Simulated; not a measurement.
**H_i (bond centre, by Cl) in K2SnCl6 (P2_1/c), charge +1**

Aim: the structure, spin and electronic states of H_i (bond centre, by Cl) in K2SnCl6 (P2_1/c) with charge +1. The model is a cell of 54 host atoms with 1 H put in.

Program: an electronic-structure code. Level of theory: plane-wave PAW DFT, PBEsol; relaxation and single points of a defect supercell at fixed charge in a uniform background. Results are calculated unless marked as measured.

### Step 1. The starting structure

The cell holds 55 atoms: 12 K, 6 Sn, 36 Cl and 1 H. Its edges and angles: a = 15.861 Å, b = 10.129 Å, c = 12.111 Å, α = 66.5°, β = 120.6°, γ = 106.8°. It derives from K2SnCl6 (space group P2_1/c). Nearest the centre at fractional (0.363, 0.635, 0.120): H55 at 0.00 Å, Sn17 at 1.21 Å, Cl44 at 1.24 Å, Cl47 at 2.70 Å, Cl41 at 2.71 Å, Cl22 at 2.76 Å, Cl19 at 2.77 Å, K4 at 3.45 Å. The cell carries charge +1.

Screening for the image-charge correction: ε∞ = 2.87, ε0 = principal values (5.71, 6.14, 6.27), from a response run on this crystal (DFPT, PBEsol) at that run's own cell.

The cell's shortest repeat is 10.1 Å.

### Step 2. Geometry, PBEsol

Each atom starts 0.05 Å or so off its site in a random direction. Forces are taken at one point at (¼, ¼, ¼). The cell holds 1 electron fewer than the neutral one, with a uniform background that keeps it neutral on the whole.

File qp1.relax/input.yaml:

```yaml
crystal:
  lattice:
    - [14.09296941, 7.27671079, 0.02961497]
    - [-7.0464847, 7.27671079, -0.01480748]
    - [-6.96944623, 0.0, 9.90513841]
  atoms:
    - { symbol: K, position: [0.05718115, 0.38136179, 0.7491195] }
    - { symbol: K, position: [0.39051448, 0.04802845, 0.7491195] }
    - { symbol: K, position: [0.72384781, 0.71469512, 0.7491195] }
    - { symbol: K, position: [0.27615219, 0.28530488, 0.2508805] }
    - { symbol: K, position: [0.60948552, 0.95197155, 0.2508805] }
    - { symbol: K, position: [0.94281885, 0.61863821, 0.2508805] }
    - { symbol: K, position: [0.26481919, 0.79663787, 0.2491195] }
    - { symbol: K, position: [0.59815252, 0.46330454, 0.2491195] }
    - { symbol: K, position: [0.93148586, 0.12997121, 0.2491195] }
    - { symbol: K, position: [0.06851414, 0.87002879, 0.7508805] }
    - { symbol: K, position: [0.40184748, 0.53669546, 0.7508805] }
    - { symbol: K, position: [0.73518081, 0.20336213, 0.7508805] }
    - { symbol: Sn, position: [0.16666667, 0.33333333, 0.5] }
    - { symbol: Sn, position: [0.5, 0.0, 0.5] }
    - { symbol: Sn, position: [0.83333333, 0.66666667, 0.5] }
    - { symbol: Sn, position: [0.0, 0.0, 0.0] }
    - { symbol: Sn, position: [0.33333333, 0.66666667, 0.0] }
    - { symbol: Sn, position: [0.66666667, 0.33333333, 0.0] }
    - { symbol: Cl, position: [0.16615857, 0.55672598, 0.96869942] }
    - { symbol: Cl, position: [0.4994919, 0.22339265, 0.96869942] }
    - { symbol: Cl, position: [0.83282523, 0.89005931, 0.96869942] }
    - { symbol: Cl, position: [0.29228146, 0.90087267, 0.96415907] }
    - { symbol: Cl, position: [0.62561479, 0.56753934, 0.96415907] }
    - { symbol: Cl, position: [0.95894813, 0.23420601, 0.96415907] }
    - { symbol: Cl, position: [0.18423554, 0.59287992, 0.46869942] }
    - { symbol: Cl, position: [0.51756887, 0.25954658, 0.46869942] }
    - { symbol: Cl, position: [0.8509022, 0.92621325, 0.46869942] }
    - { symbol: Cl, position: [0.1490978, 0.07378675, 0.53130058] }
    - { symbol: Cl, position: [0.48243113, 0.74045342, 0.53130058] }
    - { symbol: Cl, position: [0.81576446, 0.40712008, 0.53130058] }
    - { symbol: Cl, position: [0.3301787, 0.97666716, 0.46415907] }
    - { symbol: Cl, position: [0.66351204, 0.64333383, 0.46415907] }
    - { symbol: Cl, position: [0.99684537, 0.3100005, 0.46415907] }
    - { symbol: Cl, position: [0.00315463, 0.6899995, 0.53584093] }
    - { symbol: Cl, position: [0.33648796, 0.35666617, 0.53584093] }
    - { symbol: Cl, position: [0.6698213, 0.02333284, 0.53584093] }
    - { symbol: Cl, position: [0.27771321, 0.72975885, 0.75807086] }
    - { symbol: Cl, position: [0.61104654, 0.39642552, 0.75807086] }
    - { symbol: Cl, position: [0.94437988, 0.06309219, 0.75807086] }
    - { symbol: Cl, position: [0.04105187, 0.76579399, 0.03584093] }
    - { symbol: Cl, position: [0.37438521, 0.43246066, 0.03584093] }
    - { symbol: Cl, position: [0.70771854, 0.09912733, 0.03584093] }
    - { symbol: Cl, position: [0.05562012, 0.93690781, 0.24192914] }
    - { symbol: Cl, position: [0.38895346, 0.60357448, 0.24192914] }
    - { symbol: Cl, position: [0.72228679, 0.27024115, 0.24192914] }
    - { symbol: Cl, position: [0.16717477, 0.10994069, 0.03130058] }
    - { symbol: Cl, position: [0.5005081, 0.77660735, 0.03130058] }
    - { symbol: Cl, position: [0.83384143, 0.44327402, 0.03130058] }
    - { symbol: Cl, position: [0.22726817, 0.2802039, 0.74192914] }
    - { symbol: Cl, position: [0.5606015, 0.94687056, 0.74192914] }
    - { symbol: Cl, position: [0.89393483, 0.61353723, 0.74192914] }
    - { symbol: Cl, position: [0.10606517, 0.38646277, 0.25807086] }
    - { symbol: Cl, position: [0.4393985, 0.05312944, 0.25807086] }
    - { symbol: Cl, position: [0.77273183, 0.7197961, 0.25807086] }
    - { symbol: H, position: [0.363258, 0.634954, 0.120271] }
  host:
    repeats: [1, 1, 1]
    atoms:
      - { symbol: K, position: [0.05718115, 0.38136179, 0.7491195] }
      - { symbol: K, position: [0.39051448, 0.04802845, 0.7491195] }
      # ... 52 more atoms of the perfect host
total_charge: 1
basis:
  ecutwfc: 420
  xc_grid: 2
hamiltonian:
  xc: pbesol
kpoints:
  mp_grid: { grid: [1, 1, 1], shift: [0.25, 0.25, 0.25] }
scf:
  occupations: { method: fixed }
  max_iter: 80
output:
  forces: true
  charged_corrections:
    epsilon: 2.87
    static_epsilon: [[6.18, 0.0, -0.06], [0.0, 5.71, 0.0], [-0.06, 0.0, 6.23]]
    defect_position: [0.363258, 0.634954, 0.120271]
relax:
  f_tol: 0.02
  max_steps: 80
  random_displacement: { amplitude: 0.05, seed: 2944 }
checkpoint:
  write: "../qp1.relax.run"
  compress: false
  write_wavefunctions: true
  write_every: 100000
```

Run with:

```console
> dft run input.yaml --threads 4 --pin off --max-ram 7536MiB --backend cpu --events-out ev --progress --plain --runs-dir out
```

Numbers of over 12 decimals in the logs are rounded to 6 here.

The log of the run:

```text
[... repeated set-up lines and file paths are left out, and long positions are rounded to six places ...]
Engine: dft, aarch64-unknown-linux-gnu
Pseudopotentials: kind: paw
Pseudopotential: K, paw, valence charge 9, recommended cutoff 420 eV (normal), K.paw
Pseudopotential: Sn, paw, valence charge 14, recommended cutoff 420 eV (normal), Sn.paw
Pseudopotential: Cl, paw, valence charge 7, recommended cutoff 420 eV (normal), Cl.paw
Pseudopotential: H, paw, valence charge 1, recommended cutoff 420 eV (normal), H.paw
Functional definition: PBEsol
  exchange = pbesol_x
  correlation = pbesol_c
Crystal: 55 atoms, lattice volume = 1525.918 Å³
Basis set: ecut = 420 eV, 29843 PW (Γ), exchange–correlation on 216×144×162 points (8 copies of the dense FFT grid, shifted against one another)
Bands: 277, of which v1, the nominal top of the filled ones, is band 222 counted from 1 (221 counted from 0)
Symmetry: 1 space group operations
k-points: 1
Non-local potential: K, projectors of the file, l = 0: 3, l = 1: 2, l = 2: 2
Non-local potential: Sn, projectors of the file, l = 0: 2, l = 1: 2, l = 2: 2, l = 3: 2
Non-local potential: Cl, projectors of the file, l = 0: 2, l = 1: 2, l = 2: 2
Non-local potential: H, projectors of the file, l = 0: 2, l = 1: 1
PAW form: soft (Blöchl's): semilocal exchange-correlation on the pseudo side does not see the compensation charge
PAW frozen core: K, regenerated for the run's functional, and the local potential with it (the file was generated under x = pbe(κ = 0.804, μ = 0.219515), c = pbe(β = 0.066725))
PAW frozen core: Sn, regenerated for the run's functional, and the local potential with it (the file was generated under x = pbe(κ = 0.804, μ = 0.219515), c = pbe(β = 0.066725))
PAW frozen core: Cl, regenerated for the run's functional, and the local potential with it (the file was generated under x = pbe(κ = 0.804, μ = 0.219515), c = pbe(β = 0.066725))
PAW one-centre angular grid: K, 110 points (default); XC on 64 Gauss nodes
PAW one-centre angular grid: Sn, 590 points (default); XC on 64 Gauss nodes
PAW one-centre angular grid: Cl, 110 points (default); XC on 64 Gauss nodes
PAW one-centre angular grid: H, 110 points (default); XC on 64 Gauss nodes
Initial density: superposition of atomic densities (neutral atoms scaled as one to the charged cell's electrons: chi_scale 0, normalization atom), corrected by the library's trained network
Initial wavefunctions: pseudopotential atomic-orbital guess
Functional: x = pbesol(κ = 0.804, μ = 0.123457), c = pbesol(β = 0.046)
SCF iter   1: F=—  HF=-92171.152380 eV  |F-HF|=—  |Δ(HF+E_count)|=         —  Δρ=5.76e-3  dr2=1.42e0  ethr=1.77e-3  ⟨swp⟩=5.0  Hψ=1033  notcnv=0  defer=52
preconditioner: auto → Resta (q_TF=auto, 2.221 Å⁻¹)  ε∞=2.9  [insulator: Δε(μ)=1.933 eV  Ē_g=12.982 eV  n_scr=288 (ndim 8)  ℏωp=18.0 eV  f_vac=0.072  ε∞_Penn≈2.9]
SCF iter   2: F=—  HF=-92170.733595 eV  |F-HF|=—  |Δ(HF+E_count)|=   4.19e-1  Δρ=2.48e-3  dr2=2.27e-1  ethr=3.21e-4  ⟨swp⟩=3.0  Hψ=509  notcnv=0  defer=53
SCF iter   3: F=—  HF=-92170.644913 eV  |F-HF|=—  |Δ(HF+E_count)|=   8.87e-2  Δρ=8.57e-4  dr2=3.05e-2  ethr=5.11e-5  ⟨swp⟩=4.0  Hψ=550  notcnv=0  defer=53
SCF iter   4: F=—  HF=-92170.634243 eV  |F-HF|=—  |Δ(HF+E_count)|=   1.07e-2  Δρ=2.71e-4  dr2=2.25e-3  ethr=6.87e-6  ⟨swp⟩=3.0  Hψ=484  notcnv=0  defer=53
SCF iter   5: F=—  HF=-92170.635706 eV  |F-HF|=—  |Δ(HF+E_count)|=   1.46e-3  Δρ=9.00e-5  dr2=1.90e-4  ethr=5.06e-7  ⟨swp⟩=2.0  Hψ=488  notcnv=0  defer=49
SCF iter   6: F=—  HF=-92170.635753 eV  |F-HF|=—  |Δ(HF+E_count)|=   4.76e-5  Δρ=3.08e-5  dr2=2.38e-5  ethr=4.27e-8  ⟨swp⟩=2.0  Hψ=438  notcnv=0  defer=49
SCF iter   7: F=-92170.635761 eV  HF=-92170.635761 eV  |F-HF|=3.63e-7  |Δ(HF+E_count)|=   7.64e-6  Δρ=1.16e-5  dr2=2.98e-6  ethr=2.25e-9  ⟨swp⟩=5.0  Hψ=908  notcnv=0
SCF 1 converged in 7 iterations: F = -92170.635761 eV  dr2 = 2.98e-6
  greatest PAW one-centre occupation: 0.994 electrons in one spin orbital (limit 2), on the Sn atom at site 14 (counted from 0), in its partial waves of l = 2
relax step   1: F+E_penalty+E_count = -92170.63576134 eV  Δ(F+E_penalty+E_count) = +0.000e0 eV  max|allowed force component| = 2.396e1 eV/Å  Δτ_max = 0.0000 Å  (7 SCF iters, dr2 threshold 1.00e-5 eV, accepted)
[... the SCF cycles and remarks between the steps are left out from here to the last step ...]
relax step   2: F+E_penalty+E_count = -92175.24345823 eV  Δ(F+E_penalty+E_count) = -4.608e0 eV  max|allowed force component| = 7.363e0 eV/Å  Δτ_max = 0.1944 Å  (5 SCF iters, dr2 threshold 1.00e-4 eV, accepted)
relax step   3: F+E_penalty+E_count = -92176.91419996 eV  Δ(F+E_penalty+E_count) = -1.671e0 eV  max|allowed force component| = 2.691e0 eV/Å  Δτ_max = 0.1935 Å  (5 SCF iters, dr2 threshold 1.00e-4 eV, accepted)
relax step   4: F+E_penalty+E_count = -92177.45385811 eV  Δ(F+E_penalty+E_count) = -5.397e-1 eV  max|allowed force component| = 1.498e0 eV/Å  Δτ_max = 0.1946 Å  (5 SCF iters, dr2 threshold 1.00e-4 eV, accepted)
relax step   5: F+E_penalty+E_count = -92177.63395479 eV  Δ(F+E_penalty+E_count) = -1.801e-1 eV  max|allowed force component| = 1.285e0 eV/Å  Δτ_max = 0.1949 Å  (5 SCF iters, dr2 threshold 1.00e-4 eV, accepted)
relax step   6: F+E_penalty+E_count = -92177.73456033 eV  Δ(F+E_penalty+E_count) = -1.006e-1 eV  max|allowed force component| = 1.316e0 eV/Å  Δτ_max = 0.1956 Å  (4 SCF iters, dr2 threshold 1.00e-4 eV, accepted)
relax step   7: F+E_penalty+E_count = -92177.84517074 eV  Δ(F+E_penalty+E_count) = -1.106e-1 eV  max|allowed force component| = 1.062e0 eV/Å  Δτ_max = 0.2000 Å  (4 SCF iters, dr2 threshold 1.00e-4 eV, accepted)
relax step   8: F+E_penalty+E_count = -92177.96053109 eV  Δ(F+E_penalty+E_count) = -1.154e-1 eV  max|allowed force component| = 6.471e-1 eV/Å  Δτ_max = 0.1975 Å  (4 SCF iters, dr2 threshold 1.00e-4 eV, accepted)
relax step   9: F+E_penalty+E_count = -92178.07227963 eV  Δ(F+E_penalty+E_count) = -1.117e-1 eV  max|allowed force component| = 3.316e-1 eV/Å  Δτ_max = 0.2000 Å  (5 SCF iters, dr2 threshold 1.00e-4 eV, accepted)
relax step  10: F+E_penalty+E_count = -92178.11080730 eV  Δ(F+E_penalty+E_count) = -3.853e-2 eV  max|allowed force component| = 1.423e-1 eV/Å  Δτ_max = 0.2000 Å  (6 SCF iters, dr2 threshold 2.89e-5 eV, accepted)
relax step  11: F+E_penalty+E_count = -92178.11727472 eV  Δ(F+E_penalty+E_count) = -6.467e-3 eV  max|allowed force component| = 2.437e-1 eV/Å  Δτ_max = 0.1587 Å  (6 SCF iters, dr2 threshold 3.73e-6 eV, accepted)
relax step  12: F+E_penalty+E_count = -92178.12828559 eV  Δ(F+E_penalty+E_count) = -1.101e-2 eV  max|allowed force component| = 1.384e-1 eV/Å  Δτ_max = 0.0753 Å  (5 SCF iters, dr2 threshold 1.09e-5 eV, accepted)
relax step  13: F+E_penalty+E_count = -92178.13207459 eV  Δ(F+E_penalty+E_count) = -3.789e-3 eV  max|allowed force component| = 1.289e-1 eV/Å  Δτ_max = 0.0402 Å  (5 SCF iters, dr2 threshold 6.19e-6 eV, accepted)
relax step  14: F+E_penalty+E_count = -92178.13347682 eV  Δ(F+E_penalty+E_count) = -1.402e-3 eV  max|allowed force component| = 2.008e-2 eV/Å  Δτ_max = 0.0364 Å  (5 SCF iters, dr2 threshold 5.36e-6 eV, accepted)
SCF iter   1: F=—  HF=-92178.133639 eV  |F-HF|=—  |Δ(HF+E_count)|=         —  Δρ=3.81e-4  dr2=3.15e-3  ethr=8.23e-6  ⟨swp⟩=5.0  Hψ=562  notcnv=0  defer=53
SCF iter   2: F=—  HF=-92178.132677 eV  |F-HF|=—  |Δ(HF+E_count)|=   9.62e-4  Δρ=1.43e-4  dr2=3.89e-4  ethr=7.09e-7  ⟨swp⟩=2.0  Hψ=339  notcnv=0  defer=49
SCF iter   3: F=—  HF=-92178.132568 eV  |F-HF|=—  |Δ(HF+E_count)|=   1.09e-4  Δρ=4.18e-5  dr2=2.33e-5  ethr=8.77e-8  ⟨swp⟩=2.0  Hψ=333  notcnv=0  defer=49
SCF iter   4: F=—  HF=-92178.133979 eV  |F-HF|=—  |Δ(HF+E_count)|=   1.41e-3  Δρ=9.09e-6  dr2=2.00e-6  ethr=5.24e-9  ⟨swp⟩=2.0  Hψ=450  notcnv=0  defer=49
SCF iter   5: F=—  HF=-92178.133979 eV  |F-HF|=—  |Δ(HF+E_count)|=   1.80e-8  Δρ=3.25e-6  dr2=1.81e-7  ethr=4.51e-10  ⟨swp⟩=2.0  Hψ=406  notcnv=0  defer=49
SCF iter   6: F=-92178.133979 eV  HF=-92178.133979 eV  |F-HF|=6.17e-9  |Δ(HF+E_count)|=   1.52e-7  Δρ=8.98e-7  dr2=1.75e-8  ethr=2.25e-11  ⟨swp⟩=5.0  Hψ=898  notcnv=0
SCF 15 converged in 6 iterations: F = -92178.133979 eV  dr2 = 1.75e-8
relax step  15: F+E_penalty+E_count = -92178.13397905 eV  Δ(F+E_penalty+E_count) = -5.022e-4 eV  max|allowed force component| = 5.713e-3 eV/Å  Δτ_max = 0.0121 Å  (6 SCF iters, accepted)
NSCF: frozen V_eff on 1 k-points
the band table was solved once a step of the walk had ended and its energy, with any forces and stress, was formed, with the checks that follow a solve (1386 applications of the Hamiltonian). They found nothing against the state; [...]
SCF converged after 6 iterations
Free energy (F): -92178.133979 eV
Harris-Foulkes:  -92178.133979 eV  (|F-HF|=6.17e-9)
Internal energy: -92178.133979 eV  (E = F + TS)
E sigma→0 (E₀):  -92178.133979 eV
Fermi energy:    1.669074 eV
--- Per-component energies (eV) ---
  E_band       = -3176.334939
  E_kinetic    = 9962.551748
  E_local      = -26362.368183  (includes V_loc(G=0)·N_el)
  E_nonlocal   = 1036.209803
  E_hartree    = 10768.367787
  E_xc         = -7674.911850
  E_vxc        = -6895.590858  (∫ρ·V_xc dr)
  E_paw        = -56681.902980  (= ΣΔE_a)
  E_vpaw       = -2453.876578  (= ΣTr[D̂ρ^β])
  E_aug_tail   = 0.002346  (compensation charges beyond the density's cutoff)
  E_ewald      = -23231.909866
  E_core_change = 5.827216  (= ΣΔE_core)
  E_smearing   = -0.000000  (= −TS)
  E_closure    = -0.000000  (closes the sum)
  E_deformation_potential = 10.076242  (in the stress; not in F)
  Σ components = -92178.133979   (vs F -92178.133979, Δ=0.00e0)
--- Forces (eV/Å), atoms counted from 1 ---
  atom   1  K     -0.00071576     0.00016152    -0.00045843
  atom   2  K      0.00011583    -0.00114421     0.00227682
  [... 1 atom left out ...]
  atom   4  K     -0.00098455    -0.00257460     0.00095383
  [... 2 atoms left out ...]
  atom   7  K     -0.00190319    -0.00101058     0.00185605
  [... 9 atoms left out ...]
  atom  17  Sn     0.00387690     0.00423268     0.00152637
  [... 1 atom left out ...]
  atom  19  Cl    -0.00110204     0.00074006    -0.00026220
  [... 2 atoms left out ...]
  atom  22  Cl    -0.00119215     0.00126726    -0.00245034
  [... 14 atoms left out ...]
  atom  37  Cl    -0.00100553    -0.00129799     0.00266633
  [... 3 atoms left out ...]
  atom  41  Cl     0.00110854    -0.00233703     0.00032925
  [... 2 atoms left out ...]
  atom  44  Cl    -0.00308211    -0.00087501     0.00316169
  [... 2 atoms left out ...]
  atom  47  Cl     0.00135775     0.00258349    -0.00553808
  [... 7 atoms left out ...]
  atom  55  H     -0.00007632    -0.00125873     0.00008467
  max |Σ_I F_I| component: 3.71e-5 eV/Å
--- Charged-cell corrections in eV (Makov–Payne, q = +1.000 e, ε = [[6.180, 0.000, -0.060], [0.000, 5.710, 0.000], [-0.060, 0.000, 6.230]]) ---
  F (periodic)     = -92178.133979  (uncorrected; the corrections below are reported, never added to it)
  E_corr1          = +0.288412  (monopole, q²α_M/2ε̄L, of the cell on which ε is isotropic)
  F Makov-Payne    = -92177.845567  (F + E_corr1; no measured alignment; for a localised charge, not one spread in a band: unchecked)
  no potential alignment in this run, which stands beside a crystal: run the host's input off dft write-host-input, and read the two finished runs by dft place-levels (neither reads a slab, a wire or a sheet, whose cell leaves a vacuum)
--- Band table (eV) ---
  k-point 0: bands = ["-25.7189", "-25.7096", "-25.6398", "-25.5647", [... 269 left out ...] "10.3031", "10.3298", "10.3472", "10.3648"]
--- Relaxed structure (15 steps of the walk, 15 accepted, 0 SCFs on fresh bases) ---
  F+E_penalty+E_count = -92178.13397905 eV   max|allowed force component| = 5.713e-3 eV/Å
  atoms:
    - { symbol: K, position: [0.048349, 0.373436, 0.732510] }
    - { symbol: K, position: [0.398375, 0.070626, 0.745256] }
    [... 1 atom left out ...]
    - { symbol: K, position: [0.252430, 0.254790, 0.241669] }
    [... 2 atoms left out ...]
    - { symbol: K, position: [0.252360, 0.811493, 0.251161] }
    [... 9 atoms left out ...]
    - { symbol: Sn, position: [0.322053, 0.661478, -0.023964] }
    [... 1 atom left out ...]
    - { symbol: Cl, position: [0.160902, 0.555996, 0.956019] }
    [... 2 atoms left out ...]
    - { symbol: Cl, position: [0.291079, 0.887379, 0.963383] }
    [... 14 atoms left out ...]
    - { symbol: Cl, position: [0.295987, 0.735354, 0.750888] }
    [... 3 atoms left out ...]
    - { symbol: Cl, position: [0.369310, 0.425321, 0.046855] }
    [... 2 atoms left out ...]
    - { symbol: Cl, position: [0.384434, 0.593361, 0.266149] }
    [... 2 atoms left out ...]
    - { symbol: Cl, position: [0.500166, 0.745842, 0.081602] }
    [... 7 atoms left out ...]
    - { symbol: H, position: [0.458683, 0.660919, 0.233496] }
```

Elapsed: 3.1 min, on 4 threads of Arm Neoverse V2, shared host; peak memory 2.7 GiB.

Relaxation path:

| step | energy less that of the first step (eV) | largest force component (eV/Å) |
| --- | --- | --- |
| 1 | 0.0000 | 23.9557 |
| 2 | -4.6077 | 7.3628 |
| 3 | -6.2784 | 2.6908 |
| 4 | -6.8181 | 1.4984 |
| 5 | -6.9982 | 1.2854 |
| 6 | -7.0988 | 1.3157 |
| 7 | -7.2094 | 1.0620 |
| 8 | -7.3248 | 0.6471 |
| 9 | -7.4365 | 0.3316 |
| 10 | -7.4750 | 0.1423 |
| 11 | -7.4815 | 0.2437 |
| 12 | -7.4925 | 0.1384 |
| 13 | -7.4963 | 0.1289 |
| 14 | -7.4977 | 0.0201 |
| 15 | -7.4982 | 0.0057 |

The atoms that moved most (Å, from the sites as typed, ahead of the random displacement, the mean shift of all atoms taken out):

| atom | dx | dy | dz | length |
| --- | --- | --- | --- | --- |
| H55 | 0.370 | 0.882 | 1.127 | 1.478 |
| Cl47 | -0.141 | -0.228 | 0.502 | 0.569 |
| K4 | -0.058 | -0.396 | -0.088 | 0.410 |
| Cl37 | 0.265 | 0.172 | -0.068 | 0.323 |
| Cl44 | -0.163 | -0.109 | 0.243 | 0.312 |
| K7 | -0.297 | 0.016 | 0.023 | 0.299 |
| K11 | 0.264 | -0.039 | -0.096 | 0.284 |
| K5 | -0.061 | 0.235 | 0.142 | 0.281 |

The largest force component ends at 0.0057 eV/Å, within the tolerance of 0.02 eV/Å. The energy fell by 7.50 eV, counted from the randomly displaced start.

Neighbours of H55 at the end:

| atom | distance (Å) |
| --- | --- |
| Cl44 | 1.344 |
| Cl47 | 2.050 |
| Sn17 | 2.743 |
| Cl32 | 2.969 |
| Cl22 | 3.420 |
| Cl41 | 3.450 |
| K5 | 3.467 |
| K8 | 3.514 |

(Continued in part 2 of 2.)

[Logs are printed without paths, hosts, clocks, repeated set-up lines and the standing remarks that a program may print on its own settings, such as how far it seeks lower states.]

[Hosts, paths, dates, database ids (printed as entryN), source tags and the programs' standing remarks are cut or masked in the printed files.]

[A defect's name tells the site on which it was built; relaxed atoms can leave that site.]

[For some hosts the program warned that the k-mesh of the response run may be too coarse for force constants and the static dielectric constant; such warnings are not shown here.]
